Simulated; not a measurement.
System: HgSe (F-43m), space group F-43m.

Symmetry: F-43m, No. 216, cubic system. Conventional cell: a = 6.193 Å, b = 6.193 Å, c = 6.193 Å, α = 90.00°, β = 90.00°, γ = 90.00°. Nearest to Hg lie 4 Se at 2.68 Å. Se has 4 Hg at 2.68 Å nearest. Farther neighbours and most contacts between anions are not listed.

```
Hg Se
1.0
     0.00000    3.09668    3.09668
     3.09668    0.00000    3.09668
     3.09668    3.09668    0.00000
Hg Se
1 1
Direct
  0.00000 0.00000 0.00000
  0.25000 0.25000 0.25000
```

Level of theory: DFT PBEsol, scalar-relativistic, plane waves, PAW; PAW set soft_1. Settings: cutoff 420 eV, 12×12×12 k-mesh, 4×4×4 q-mesh, Methfessel-Paxton occupations, smearing width 0.2 eV, volume 1.03 of the rest volume, PAW set soft 1. Where the functional closes the gap at Γ, the partly filled states at that one point of a Γ-centred mesh soften the zone-centre modes by up to a few per cent. With no gap, or one that is small against the smearing, the frequencies hang on the k mesh and the smearing, most of all near Kohn anomalies. A semilocal functional can close a gap that the real compound would have, so the metallic treatment may be an artefact of the level. Spin-orbit coupling is left out, which can matter for the heavy elements here. The PAW files were made for PBE and serve the other functionals too.

Phonopy on the run's constants, 15x15x15 mesh, Gaussian sigma 2.0 cm-1. Interpolated from a 4×4×4 q mesh.

Question: What does the calculation give for the partial phonon density of states against wavenumber?

The top quarter of the spectrum is 89 % motion of Se, the lightest element. Distinct peaks of the partial phonon density of states (Hg) stand at 24.2 and 82.7 cm⁻¹; the one at 24.2 cm⁻¹ is strongest.

The partial phonon density of states has structure finer than the step of the table below, so its rows give means over 5 cm⁻¹, whole bins alone (the curve runs from -10 to 184 cm⁻¹). Peaks (cm⁻¹: height): Hg 24.2: 0.170, 82.7: 0.0677; Se 24.2: 0.0272, 151.0: 0.105, 166.9: 0.102.

Partial phonon density of states against wavenumber; means over each step; values in 1/cm⁻¹/cell:

```tsv
wavenumber (cm⁻¹)	Hg	Se
-5	1.4e-5	6.0e-6
0	1.4e-4	5.5e-5
5	9.1e-4	3.4e-4
10	0.00274	9.2e-4
15	0.00801	0.00235
20	0.0494	0.00918
25	0.149	0.0239
30	0.102	0.0155
35	0.0335	0.00512
40	0.00161	3.7e-4
45	0.00216	5.9e-4
50	0.00235	6.0e-4
55	0.00405	9.3e-4
60	0.00513	0.00105
65	0.00816	0.00145
70	0.0129	0.00184
75	0.0237	0.00238
80	0.0539	0.00306
85	0.0528	0.00156
90	0.0156	2.1e-4
95	0.00110	6.0e-6
100	3.3e-6	0
105	0	0
110	1.3e-5	3.2e-5
115	4.1e-4	0.00112
120	0.00168	0.00501
125	0.00281	0.00960
130	0.00448	0.0176
135	0.00723	0.0330
140	0.0102	0.0533
145	0.0106	0.0689
150	0.00984	0.0965
155	0.00695	0.0710
160	0.00524	0.0450
165	0.00829	0.0865
170	0.00362	0.0402
175	6.8e-5	7.4e-4
180	0	0
```

Run time: 8.6 min on 4 threads of Arm Neoverse V1, shared host (DFPT phonons, PBEsol, HgSe, 2 atoms, k-mesh 12×12×12, cutoff 420 eV, q-mesh 4×4×4).

[Logs are printed without paths, hosts, clocks, repeated set-up lines and the standing remarks that a program may print on its own settings, such as how far it seeks lower states.]

[Hosts, paths, dates, database ids (printed as entryN), source tags and the programs' standing remarks are cut or masked in the printed files.]
